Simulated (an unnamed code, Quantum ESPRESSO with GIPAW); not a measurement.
## How far relaxation moves the shieldings of HCl

Aim: relax the atoms of HCl and see how far that moves its NMR shieldings.

The geometry is computed with the unnamed code; DFT, PBEsol, plane-wave PAW, default files, scalar-relativistic, relaxation.

## 1. The starting structure

Symmetry: Imm2, No. 44, orthorhombic system. Conventional cell: a = 4.251 Å, b = 5.748 Å, c = 4.344 Å, α = 90.00°, β = 90.00°, γ = 90.00°. Nearest to Cl lie 1 H at 1.28 Å. Nearest to H lie 1 Cl at 1.28 Å. Farther neighbours and most contacts between anions are not listed.

The unnamed code does the relaxation; the shieldings come from Quantum ESPRESSO with GIPAW.

## 2. A first single point

A self-consistent run at fixed geometry supplies the density and the potential.

Contents of input.yaml:

```yaml
crystal:
  lattice:
    - [-2.125369, 2.874181, 2.171904]
    - [2.125369, -2.874181, 2.171904]
    - [2.125369, 2.874181, -2.171904]
  atoms:
    - { symbol: Cl, position: [0.981476, 0.981476, 0.0] }
    - { symbol: H, position: [0.686524, 0.686524, 0.0] }
kpoints:
  mp_grid: { grid: [6, 6, 6] }
scf:
  occupations: { method: fermi_dirac, width: 0.02 }
hamiltonian:
  xc: pbesol
output:
  forces: true
  stress: true
  efg: { quadrupole_moments_barn: { Cl: -0.08112, H: 0.00285783 } }
```

Started as:

```bash
$ dft run input.yaml --threads 2 --pin off --max-ram 4096MiB --backend cpu --events-out ev --progress --plain --runs-dir out
```

Numbers of over 12 decimals in the logs are rounded to 6 here.

The program printed:

```text
Engine: dft, aarch64-unknown-linux-gnu
Pseudopotentials: kind: paw
Pseudopotential: Cl, paw, valence charge 7, recommended cutoff 420 eV (normal), Cl.paw
Pseudopotential: H, paw, valence charge 1, recommended cutoff 420 eV (normal), H.paw
Functional definition: PBEsol
  exchange = pbesol_x
  correlation = pbesol_c
Crystal: 2 atoms, lattice volume = 53.070 Å³
Basis set: ecut = 420 eV, 1013 PW (Γ), exchange–correlation on 60×60×60 points (8 copies of the dense FFT grid, shifted against one another)
Bands: 8, of which v1, the nominal top of the filled ones, is band 4 counted from 1 (3 counted from 0)
Symmetry: 4 space group operations
Space group: Imm2 (ITA 44), of the structure as read, at distance tolerance 3.8e-5 Å
k-points: 46 of 216 (time reversal used)
Non-local potential: Cl, projectors of the file, l = 0: 2, l = 1: 2, l = 2: 2
Non-local potential: H, projectors of the file, l = 0: 2, l = 1: 1
PAW form: soft (Blöchl's): semilocal exchange-correlation on the pseudo side does not see the compensation charge
PAW frozen core: Cl, regenerated for the run's functional, and the local potential with it (the file was generated under x = pbe(κ = 0.804, μ = 0.219515), c = pbe(β = 0.066725))
PAW one-centre angular grid: Cl, 110 points (default); XC on 64 Gauss nodes
PAW one-centre angular grid: H, 110 points (default); XC on 64 Gauss nodes
Initial density: superposition of atomic densities (neutral atoms: chi_scale 0, normalization atom), corrected by the library's trained network
Initial wavefunctions: pseudopotential atomic-orbital guess
Functional: x = pbesol(κ = 0.804, μ = 0.123457), c = pbesol(β = 0.046)
SCF iter   1: F=—  HF=-1077.303592 eV  |F-HF|=—  |Δ(HF+E_count)|=         —  Δρ=2.50e-3  dr2=2.13e-3  ethr=1.77e-3  ⟨swp⟩=6.9  Hψ=3301  notcnv=0
preconditioner: auto → none  [insulator: Δε(μ)=5.110 eV  Ē_g=14.327 eV  σ=0.020 eV  W_gap=1.00  n_scr=8 (ndim 8)  ℏωp=14.4 eV  f_vac=0.155  D(μ)=0.00/eV (n_scr^D=0)  ε∞_Penn≈2.0]
SCF iter   2: F=—  HF=-1077.304037 eV  |F-HF|=—  |Δ(HF+E_count)|=   4.45e-4  Δρ=1.00e-3  dr2=2.93e-4  ethr=2.67e-5  ⟨swp⟩=2.3  Hψ=965  notcnv=0
SCF iter   3: F=—  HF=-1077.304357 eV  |F-HF|=—  |Δ(HF+E_count)|=   3.21e-4  Δρ=3.33e-4  dr2=3.85e-5  ethr=3.66e-6  ⟨swp⟩=2.7  Hψ=712  notcnv=0
SCF iter   4: F=—  HF=-1077.304384 eV  |F-HF|=—  |Δ(HF+E_count)|=   2.63e-5  Δρ=7.60e-5  dr2=1.55e-6  ethr=4.81e-7  ⟨swp⟩=2.8  Hψ=499  notcnv=0
iter 5 did not close the SCF: its close was put off for the readings that it lacked (scf_convergence_deferred on its scf_iter line)
SCF iter   5: F=-1077.304388 eV  HF=-1077.304388 eV  |F-HF|=3.38e-8  |Δ(HF+E_count)|=   3.84e-6  Δρ=1.20e-5  dr2=8.40e-8  ethr=1.94e-8  ⟨swp⟩=2.4  Hψ=538  notcnv=0
SCF iter   6: F=-1077.304388 eV  HF=-1077.304388 eV  |F-HF|=4.79e-10  |Δ(HF+E_count)|=   6.14e-8  Δρ=3.77e-6  dr2=7.66e-9  ethr=1.05e-9  ⟨swp⟩=2.9  Hψ=1344  notcnv=0
SCF 1 converged in 6 iterations: F = -1077.304388 eV  dr2 = 7.66e-9
[...]
SCF converged after 6 iterations
Free energy (F): -1077.304388 eV
Harris-Foulkes:  -1077.304388 eV  (|F-HF|=4.79e-10)
Internal energy: -1077.304388 eV  (E = F + TS)
E sigma→0 (E₀):  -1077.304388 eV
Fermi energy:    -0.683064 eV
--- Per-component energies (eV) ---
  E_band       = -63.272917
  E_kinetic    = 172.712795
  E_local      = -374.214885  (includes V_loc(G=0)·N_el)
  E_nonlocal   = 30.698531
  E_hartree    = 118.204354
  E_xc         = -113.398370
  E_vxc        = -130.901552  (∫ρ·V_xc dr)
  E_paw        = -642.351419  (= ΣΔE_a)
  E_vpaw       = 2.024268  (= ΣTr[D̂ρ^β])
  E_aug_tail   = -0.001046  (compensation charges beyond the density's cutoff)
  E_ewald      = -269.032780
  E_core_change = 0.078432  (= ΣΔE_core)
  E_smearing   = -0.000000  (= −TS)
  E_closure    = -0.000000  (closes the sum)
  Σ components = -1077.304388   (vs F -1077.304388, Δ=0.00e0)
--- Forces (eV/Å), atoms counted from 1 ---
  atom   1  Cl    -0.00000000     0.00000000     0.36391297
  atom   2  H     -0.00000000     0.00000000    -0.36394765
  max |Σ_I F_I| component: 3.47e-5 eV/Å
--- Stress (GPa, compression-positive) ---
       -0.079676       0.000000       0.000000
        0.000000      -0.354388       0.000000
        0.000000       0.000000       1.614025
  P = ⅓ Tr σ = 0.3933 GPa (3.933 kbar)
--- PAW observables at the nuclei: V_zz in 10²¹ V/m², potentials from the cell's mean, atoms counted from 1 ---
  atom   1  Cl V_zz =   +32.652032   η = 0.0164   by run symmetry: allowed   C_q = -64.0461 MHz
            electrostatic potential = -1767.580920 V   contact ρ = none
  atom   2  H  V_zz =    +2.757254   η = 0.0016   by run symmetry: allowed   C_q = +0.1905 MHz
            electrostatic potential = -30.173115 V   contact ρ = none
```

The job ended after 1.2 s (2 threads of Arm Neoverse V1, shared host; peak memory 0.3 GiB; 2.1 s of CPU time).

| Property | Result |
| --- | --- |
| free energy | -1077.3044 eV |
| Fermi energy | -0.6831 eV |
| gap by band count | 5.123 eV |
| electrons | 8 |
| symmetry operations | 4 |
| pressure | 0.3933 GPa |

The largest force, 0.36 eV/Å, shows that the atoms would still move at this level, mesh and basis.

## 3. Relaxation

The free atoms are relaxed at fixed cell.

input.yaml, the sections that differ from step 2:

```yaml
kpoints:
  mp_grid: { grid: [5, 5, 5] }
scf:
  occupations: { method: fixed }
relax:
  f_tol: 0.015
  max_steps: 80
output:
  forces: true
# crystal, hamiltonian: as in step 2
```

The program printed:

```text
[...]
Crystal: 2 atoms, lattice volume = 53.070 Å³
Basis set: ecut = 420 eV, 1013 PW (Γ), exchange–correlation on 60×60×60 points (8 copies of the dense FFT grid, shifted against one another)
Bands: 8, of which v1, the nominal top of the filled ones, is band 4 counted from 1 (3 counted from 0)
[... 1 set-up line as in the run before ...]
[...]
k-points: 27 of 125 (time reversal used)
[...]
SCF iter   1: F=—  HF=-1077.303652 eV  |F-HF|=—  |Δ(HF+E_count)|=         —  Δρ=2.47e-3  dr2=2.09e-3  ethr=1.77e-3  ⟨swp⟩=5.0  Hψ=1527  notcnv=0  defer=50
[...]
SCF iter   6: F=-1077.304371 eV  HF=-1077.304371 eV  |F-HF|=1.95e-9  |Δ(HF+E_count)|=   8.00e-8  Δρ=2.85e-6  dr2=4.24e-9  ethr=7.96e-10  ⟨swp⟩=2.0  Hψ=654  notcnv=0
SCF 1 converged in 6 iterations: F = -1077.304371 eV  dr2 = 4.24e-9
[...]
relax step   1: F+E_penalty+E_count = -1077.30437073 eV  Δ(F+E_penalty+E_count) = +0.000e0 eV  max|allowed force component| = 3.639e-1 eV/Å  Δτ_max = 0.0000 Å  (6 SCF iters, dr2 threshold 5.63e-6 eV, accepted)
[...]
relax step   2: F+E_penalty+E_count = -1077.30611649 eV  Δ(F+E_penalty+E_count) = -1.746e-3 eV  max|allowed force component| = 1.570e-1 eV/Å  Δτ_max = 0.0034 Å  (3 SCF iters, dr2 threshold 8.28e-6 eV, accepted)
[...]
relax step   3: F+E_penalty+E_count = -1077.30652642 eV  Δ(F+E_penalty+E_count) = -4.099e-4 eV  max|allowed force component| = 2.781e-3 eV/Å  Δτ_max = 0.0026 Å  (3 SCF iters, dr2 threshold 1.54e-6 eV, accepted)
[...]
relax step   4: F+E_penalty+E_count = -1077.30652647 eV  Δ(F+E_penalty+E_count) = -4.694e-8 eV  max|allowed force component| = 2.695e-3 eV/Å  Δτ_max = 0.0000 Å  (3 SCF iters, accepted)
SCF converged after 3 iterations
Free energy (F): -1077.306526 eV
[...]
Internal energy: -1077.306526 eV  (E = F + TS)
E sigma→0 (E₀):  -1077.306526 eV
Fermi energy:    -3.247739 eV
[...]
--- Forces (eV/Å), atoms counted from 1 ---
  atom   1  Cl    -0.00000000     0.00000000     0.00274609
  atom   2  H     -0.00000000     0.00000000    -0.00264415
  max |Σ_I F_I| component: 1.02e-4 eV/Å
--- Relaxed structure (4 steps of the walk, 4 accepted, 0 SCFs on fresh bases) ---
  F+E_penalty+E_count = -1077.30652647 eV   max|allowed force component| = 2.695e-3 eV/Å
  atoms:
    - { symbol: Cl, position: [0.982844, 0.982844, 0] }
    - { symbol: H, position: [0.685156, 0.685156, 0] }
```

Elapsed: 1.5 s, on 2 threads; peak memory 0.28 GiB; 2.7 s of CPU time.

Step by step:

| step | energy less that of the first step (eV) | largest force component (eV/Å) |
| --- | --- | --- |
| 1 | 0.0000 | 0.3639 |
| 2 | -0.0017 | 0.1570 |
| 3 | -0.0022 | 0.0028 |
| 4 | -0.0022 | 0.0027 |

The run keeps the 4 symmetry operations that it works with, so distortions that break them were not tested.

The relaxed structure:

```xyz
2
Lattice="-2.1254 2.8742 2.1719 2.1254 -2.8742 2.1719 2.1254 2.8742 -2.1719" Properties=species:S:1:pos:R:3 pbc="T T T"
Cl    0.0000    0.0000    4.2693
H     0.0000    0.0000    2.9762
```

The relaxation ends 1.1 meV an atom lower, with a largest force component of 0.0027 eV/Å.

## 4. Shieldings on the relaxed structure

The current that a uniform magnetic field induces gives the shielding at each nucleus.

pw.x and gipaw.x (a patched development version of Quantum ESPRESSO), PBEsol, 55 Ry, mesh 5×5×5.

Contents of nmr.in:

```
&inputgipaw
  job = 'nmr'
  prefix = 'x'
  tmp_dir = './tmp/'
  restart_mode = 'from_scratch'
  verbosity = 'low'
  q_gipaw = 0.01
  spline_ps = .true.
  conv_threshold = 1.0d-14
  use_nmr_macroscopic_shape = .false.
  pawproj(1) = .true.
  pawproj(2) = .true.
/
```

Started as:

```bash
$ mpirun -np 2 gipaw.x -in nmr.in > nmr.out
```

The program printed:

```text
[a note of our patched build left out]

     Parallelizing q-star over 1 images

     IMPORTANT: XC functional enforced from input :
     Exchange-correlation= PBESOL
                           (   1   4  10   8   0   0   0)
     Any further DFT definition will be discarded
     Please, verify this is what you really want

     Check: negative core charge=   -0.000001
[...]
projs nearly linearly dependent: l=0  n1,n2= 1, 2  s=  0.99970544
[...]
alpha_pv=     27.3643 eV

     spline_ps is .false., expect some extrapolation errors

     q-space interpolation up to    66.00 Rydberg

     GIPAW job: nmr
     NMR macroscopic correction: no
[...]
Computing the magnetic susceptibility     isolve=0    ethr=  0.1000E-13
     Starting from scratch
     k-point #    1 of    27      pool #  1
[...]
End of magnetic susceptibility calculation

     f-sum rule (1st term):
            -8.6012         -0.0000          0.0000
             0.0000         -8.6017          0.0000
[...]
Atom  1  Cl  pos: (  0.000000 -0.000000  1.020692)  para sigma:        -394.66
[...]
Atom  2  H   pos: ( -0.000000  0.000000  0.711540)  para sigma:           0.00
[...]
Paramagnetic US occ-occ contribution in ppm:

     Atom  1  Cl  pos: (  0.000000 -0.000000  1.020692)  para_oo sigma:          -0.24
[...]
Atom  2  H   pos: ( -0.000000  0.000000  0.711540)  para_oo sigma:           0.00
[...]
Paramagnetic US L_R Q_R contribution in ppm:

     Atom  1  Cl  pos: (  0.000000 -0.000000  1.020692)  para_lq sigma:         161.96
[...]
Atom  2  H   pos: ( -0.000000  0.000000  0.711540)  para_lq sigma:           0.00
[...]
Total NMR chemical shifts in ppm: ---------------------------------------
     (adopting the Simpson convention for anisotropy and asymmetry)-----------

     Atom  1  Cl  pos: (  0.000000 -0.000000  1.020692)  Total sigma:         888.48
[...]
Cl      1    anisotropy:    301.37    eta:    0.0291
[...]
Atom  2  H   pos: ( -0.000000  0.000000  0.711540)  Total sigma:          24.74
[...]
H       2    anisotropy:     16.81    eta:    0.0513
[...]
JOB DONE.
```

Before and after:

| site | atom no. | mean bond before (Å) | after (Å) | σ_iso before (ppm) | after (ppm) |
| --- | --- | --- | --- | --- | --- |
| Cl | 1 | 1.281 | 1.293 | 898.1 | 888.5 |
| H | 2 | 1.281 | 1.293 | 25.12 | 24.74 |

## 5. What came out

| Item | Value |
| --- | --- |
| σ_iso of Cl | 888.5 ppm |
| σ_iso of H | 24.74 ppm |

**Reading.** The largest change of shielding is -9.6 ppm, on Cl. The largest move of an atom is 0.006 Å in the cell's frame. Hydrogen's values are less sure: spans of ¹H carry errors of some ppm on PAW files, the bulk susceptibility matters on its narrow scale, and it is treated as a fixed classical nucleus at 0 K. This build of gipaw.x prints that it is not audited and that its numbers are no references by themselves. The session's other runs are not shown; 0 of its 19 runs failed.

[Banner, clock, file and message-heading lines were taken out of the pw.x and gipaw.x logs.]

[Logs are printed without paths, hosts, clocks, repeated set-up lines and the standing remarks that a program may print on its own settings, such as how far it seeks lower states.]

[Hosts, paths, dates, database ids (printed as entryN), source tags and the programs' standing remarks are cut or masked in the printed files.]

[This study's Quantum ESPRESSO runs used a patched development version (8.0dev).]
